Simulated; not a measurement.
## ZnO (P6_3mc): the host for defect calculations

Aim: the runs on the perfect crystal ZnO (P6_3mc) that a defect calculation needs first.

Main program and level: unnamed code; plane-wave PAW DFT, r2SCAN; relaxation of the host's cell and atoms; PAW set soft_1, in the first sound run; inputs show where later runs differ.

Most raw output is cut from this account.

## (1) The structure

The structure is hexagonal, space group P6_3mc (No. 186). Conventional cell: a = 3.237 Å, b = 3.237 Å, c = 5.222 Å, α = 90.00°, β = 90.00°, γ = 120.00°. Zn has 4 O at 1.97 to 1.98 Å nearest. Nearest to O lie 4 Zn at 1.97 to 1.98 Å. Farther neighbours and most contacts between anions are not listed.

## (2) Host cell relaxation

Cell and atoms are relaxed together, until forces and stress fall under their thresholds.

Contents of cell/input.yaml:

```yaml
crystal:
  lattice:
    - [3.237351, 0.0, 0.0]
    - [-1.6186755, 2.8036282, 0.0]
    - [0.0, 0.0, 5.2220613]
  atoms:
    - { symbol: Zn, position: [0.66666667, 0.33333333, 0.5005917] }
    - { symbol: Zn, position: [0.33333333, 0.66666667, 0.0005917] }
    - { symbol: O, position: [0.66666667, 0.33333333, 0.8797183] }
    - { symbol: O, position: [0.33333333, 0.66666667, 0.3797183] }
basis:
  ecutwfc: 500
  xc_grid: 2
hamiltonian:
  xc: r2scan
  pseudopotentials: { kind: paw, paw: { folder: soft_1 } }
kpoints:
  mp_grid: { grid: [10, 10, 6] }
scf:
  occupations: { method: fixed }
  max_iter: 100
relax:
  f_tol: 0.005
  max_steps: 60
  cell: {}
output:
  forces: true
  stress: true
checkpoint:
  write: "../cell.run"
  compress: false
  write_wavefunctions: false
  write_every: 100000
```

Launch:

```bash
dft run input.yaml --threads 32 --pin off --max-ram 84787MiB --backend cuda --events-out ev --progress --plain --runs-dir out --max-vram 78GiB
```

It took 2.7 s on 1 × NVIDIA GB200 with 32 threads of Arm Neoverse V2, shared host; peak memory 0.95 GiB.

Relaxation path:

```tsv
step	energy less that of the first step (eV)	largest force component (eV/Å)	pressure (GPa)	volume (Å³)
1	0.0000	0.0061	-0.50	47.40
2	-0.0003	0.0062	-0.23	47.31
3	-0.0004	0.0040	0.01	47.24
4*	-0.0002	0.0041	0.01	47.24
```

Relaxation steps marked * repeat the geometry before them on a plane-wave basis chosen anew for their cell, so energy and pressure can jump there.

Forces are held to the 12 operations that the run works with; a distortion that breaks them can't arise in this run.

```tsv
conventional cell, symmetrised	before	after	change
a (Å)	3.237	3.235	-0.1 %
b (Å)	3.237	3.235	-0.1 %
c (Å)	5.222	5.212	-0.2 %
volume (Å³/atom)	11.85	11.81	-0.3 %
```

Final coordinates:

```xyz
4
Lattice="3.2349 0.0000 0.0000 -1.6174 2.8015 0.0000 0.0000 0.0000 5.2122" Properties=species:S:1:pos:R:3 pbc="T T T"
Zn    1.6175    0.9338    2.6083
Zn    0.0000    1.8677    0.0022
O     1.6175    0.9338    4.5862
O     0.0000    1.8677    1.9801
```

Numbers from this step:

* pressure: 0.006307 GPa

## (3) Dielectric tensors of the host

The response to a uniform electric field gives the electronic dielectric tensor.

This step: plane-wave PAW DFPT, PBEsol; dielectric tensors, Born charges and zone-centre modes of the host; PAW set soft_1.

Contents of eps/input.yaml:

```yaml
crystal:
  lattice:
    - [3.2348953597, 0.0, 0.0]
    - [-1.6174476799, 2.8015015601, 0.0]
    - [0.0, 0.0, 5.2122082498]
  atoms:
    - { symbol: Zn, position: [0.6666666667, 0.3333333333, 0.5004175113] }
    - { symbol: Zn, position: [0.3333333333, 0.6666666667, 0.0004175113] }
    - { symbol: O, position: [0.6666666667, 0.3333333333, 0.8798924887] }
    - { symbol: O, position: [0.3333333333, 0.6666666667, 0.3798924887] }
basis:
  ecutwfc: 420
hamiltonian:
  xc: pbesol
  pseudopotentials: { kind: paw, paw: { folder: soft_1 }, xc_functional: pbe }
kpoints:
  mp_grid: { grid: [9, 9, 5] }
scf:
  occupations: { method: fixed }
  max_iter: 100
phonons:
  method: dfpt
  dielectric: true
  rigid_motions: translations
```

It took 13 s on 1 × NVIDIA GB200 with 32 threads; peak memory 2.3 GiB.

Electronic dielectric tensor:

```
5.30 0.00 0.00
0.00 5.30 0.00
0.00 0.00 5.34
```

Static dielectric tensor:

```
10.11  0.00  0.00
 0.00 10.11  0.00
 0.00  0.00 10.97
```

The principal values of the electronic dielectric tensor are 5.30, 5.30 and 5.34. The principal values of the static dielectric tensor are 10.11, 10.11 and 10.97.

## (4) Defect free supercell relaxed in its symmetry

This cell, the one that will hold the defects, is built from the relaxed host. Its coarser k-points can move the atoms a little, so it is relaxed from the symmetric sites, as the reference for the test of stability.

This step: plane-wave PAW DFT, r2SCAN; relaxation of the defect-free supercell in its symmetry; PAW set soft_1.

System of this step: ZnO (P6_3mc). The cell holds 72 atoms: 36 Zn and 36 O. Cell: a = 9.705 Å, b = 9.705 Å, c = 10.424 Å, α = 90.0°, β = 90.0°, γ = 120.0°.

Contents of pristine.symmetric/input.yaml:

```yaml
crystal:
  lattice:
    - [9.7046860791, 0.0, 0.0]
    - [-4.8523430396, 8.4045046803, 0.0]
    - [0.0, 0.0, 10.4244164997]
  atoms:
    - { symbol: Zn, position: [0.2222222222, 0.1111111111, 0.2502087556] }
    - { symbol: Zn, position: [0.1111111111, 0.2222222222, 0.0002087556] }
    - { symbol: O, position: [0.2222222222, 0.1111111111, 0.4399462444] }
    - { symbol: O, position: [0.1111111111, 0.2222222222, 0.1899462443] }
    - { symbol: Zn, position: [0.2222222222, 0.1111111111, 0.7502087556] }
    - { symbol: Zn, position: [0.1111111111, 0.2222222222, 0.5002087556] }
    - { symbol: O, position: [0.2222222222, 0.1111111111, 0.9399462444] }
    - { symbol: O, position: [0.1111111111, 0.2222222222, 0.6899462444] }
[... 60 atom lines left out ...]
    - { symbol: Zn, position: [0.8888888889, 0.7777777778, 0.7502087556] }
    - { symbol: Zn, position: [0.7777777778, 0.8888888889, 0.5002087556] }
    - { symbol: O, position: [0.8888888889, 0.7777777778, 0.9399462444] }
    - { symbol: O, position: [0.7777777778, 0.8888888889, 0.6899462444] }
basis:
  ecutwfc: 500
  xc_grid: 2
hamiltonian:
  xc: r2scan
  pseudopotentials: { kind: paw, paw: { folder: soft_1 } }
kpoints:
  mp_grid: { grid: [1, 1, 1] }
scf:
  occupations: { method: fermi_dirac, width: 0.01 }
  max_iter: 100
  lower_state_search: "off"
output:
  forces: true
relax:
  f_tol: 0.015
  max_steps: 60
  escape_saddle: false
checkpoint:
  write: "../pristine.symmetric.run"
  compress: false
  write_wavefunctions: false
  write_every: 100000
```

Elapsed: 2.4 s, on 1 × NVIDIA GB200 with 32 threads; peak memory 1.1 GiB.

No atom moved by 0.005 Å in the relaxation.

## (5) Defect free supercell relaxed from displaced atoms

This step: plane-wave PAW DFT, r2SCAN; relaxation of the defect-free supercell from random displacements, a test of the host's stability; PAW set soft_1.

pristine.rattled/input.yaml, as its differences from pristine.symmetric/input.yaml of step 4:

```diff
@@ -94,6 +94,6 @@
   f_tol: 0.015
-  max_steps: 60
-  escape_saddle: false
+  max_steps: 120
+  random_displacement: { amplitude: 0.06, seed: 8990 }
 checkpoint:
-  write: "../pristine.symmetric.run"
+  write: "../pristine.rattled.run"
   compress: false
```

It took 4.1 s on 1 × NVIDIA GB200 with 32 threads; peak memory 1.2 GiB.

Relaxation path:

```tsv
step	energy less that of the first step (eV)	largest force component (eV/Å)
1	0.0000	1.3240
2	-0.8875	0.7930
3	-1.4633	0.0095
4	-1.4633	0.0099
```

The relaxation ends 20 meV an atom lower than the displaced start, with a largest force component of 0.0099 eV/Å.

## (6) Host on a dense mesh

This step: plane-wave PAW DFT, r2SCAN; single point of the defect-free host, a test of the k-point sampling; PAW set soft_1.

System of this step: ZnO (P6_3mc). It takes space group P6_3mc (No. 186, hexagonal). The conventional cell has a = 3.235 Å, b = 3.235 Å, c = 5.212 Å, α = 90.00°, β = 90.00°, γ = 120.00°. Zn has 4 O at 1.97 to 1.98 Å nearest. Nearest to O lie 4 Zn at 1.97 to 1.98 Å. Farther neighbours and most contacts between anions are not listed.

Contents of dense/input.yaml:

```yaml
crystal:
  lattice:
    - [3.2348953597, 0.0, 0.0]
    - [-1.6174476799, 2.8015015601, 0.0]
    - [0.0, 0.0, 5.2122082498]
  atoms:
    - { symbol: Zn, position: [0.6666666667, 0.3333333333, 0.5004175113] }
    - { symbol: Zn, position: [0.3333333333, 0.6666666667, 0.0004175113] }
    - { symbol: O, position: [0.6666666667, 0.3333333333, 0.8798924887] }
    - { symbol: O, position: [0.3333333333, 0.6666666667, 0.3798924887] }
basis:
  ecutwfc: 500
  xc_grid: 2
hamiltonian:
  xc: r2scan
  pseudopotentials: { kind: paw, paw: { folder: soft_1 } }
kpoints:
  mp_grid: { grid: [10, 10, 6] }
scf:
  occupations: { method: fermi_dirac, width: 0.01 }
  max_iter: 100
  lower_state_search: "off"
checkpoint:
  write: "../dense.run"
  compress: false
  write_wavefunctions: false
  write_every: 100000
```

Wall time 1.2 s (1 × NVIDIA GB200 with 32 threads); peak memory 0.93 GiB; 2.3 s of CPU time.

## (7) Defect free supercell at the zone centre

The supercell is run at the zone centre, to see how far that sampling misses the dense mesh.

System of this step: ZnO (P6_3mc). The cell holds 72 atoms: 36 Zn and 36 O. Cell: a = 9.705 Å, b = 9.705 Å, c = 10.424 Å, α = 90.0°, β = 90.0°, γ = 120.0°.

pristine.sampling_gamma/input.yaml, as its differences from pristine.rattled/input.yaml of step 5:

```diff
@@ -90,10 +90,4 @@
   lower_state_search: "off"
-output:
-  forces: true
-relax:
-  f_tol: 0.015
-  max_steps: 120
-  random_displacement: { amplitude: 0.06, seed: 8990 }
 checkpoint:
-  write: "../pristine.rattled.run"
+  write: "../pristine.sampling_gamma.run"
   compress: false
```

Elapsed: 1.5 s, on 1 × NVIDIA GB200 with 32 threads; peak memory 1 GiB; 3 s of CPU time.

## (8) Defect free supercell at the quarter point

The supercell is run at one point off the zone centre, to see how far that sampling misses the dense mesh.

pristine.sampling_quarter/input.yaml, as its differences from pristine.sampling_gamma/input.yaml of step 7:

```diff
@@ -85,3 +85,3 @@
 kpoints:
-  mp_grid: { grid: [1, 1, 1] }
+  mp_grid: { grid: [1, 1, 1], shift: [0.25, 0.25, 0.25] }
 scf:
@@ -91,3 +91,3 @@
 checkpoint:
-  write: "../pristine.sampling_gamma.run"
+  write: "../pristine.sampling_quarter.run"
   compress: false
```

The job ended after 2.7 s (1 × NVIDIA GB200 with 32 threads; peak memory 1.2 GiB; 3.2 s of CPU time).

## (9) Summary of results

```yaml
primitive_cell_vectors_lengths: 3.235, 3.235, 5.212 Å
electronic_dielectric_constant: principal values (5.30, 5.30, 5.34)
static_dielectric_constant: principal values (10.11, 10.11, 10.97)
gap_on_the_k_mesh_of_the_response_run_pbesol: 0.70 eV
supercell_relaxed_in_its_symmetry_less_the_displaced_and_relaxed_one: 0.000 eV
energy_an_atom_at_the_zone_centre_alone_less_that_on_the_dense_mesh: 0.028 eV
energy_an_atom_at_one_point_at_less_that_on_the_dense_mesh: -0.008 eV
```

Step 5: The energy fell by 1.463 eV from the randomly displaced start; the atoms end within 0.005 Å of the sites as typed, once the mean shift is taken out. The displaced cell ends within 0.01 eV of the symmetric one relaxed in its symmetry, so no lower structure shows in this supercell. The k-mesh can miss the band edges, so this gap is an upper bound at this level. All at zero temperature.

[Logs are printed without paths, hosts, clocks, repeated set-up lines and the standing remarks that a program may print on its own settings, such as how far it seeks lower states.]

[Hosts, paths, dates, database ids (printed as entryN), source tags and the programs' standing remarks are cut or masked in the printed files.]

[Runs of the host that timed out are not shown.]

[For some hosts the program warned that the k-mesh of the response run may be too coarse for force constants and the static dielectric constant; such warnings are not always shown.]

[The program warned that the k-mesh of a response run behind this text may be too coarse: force constants, and the static dielectric constant and all else formed from them, are not shown converged.]
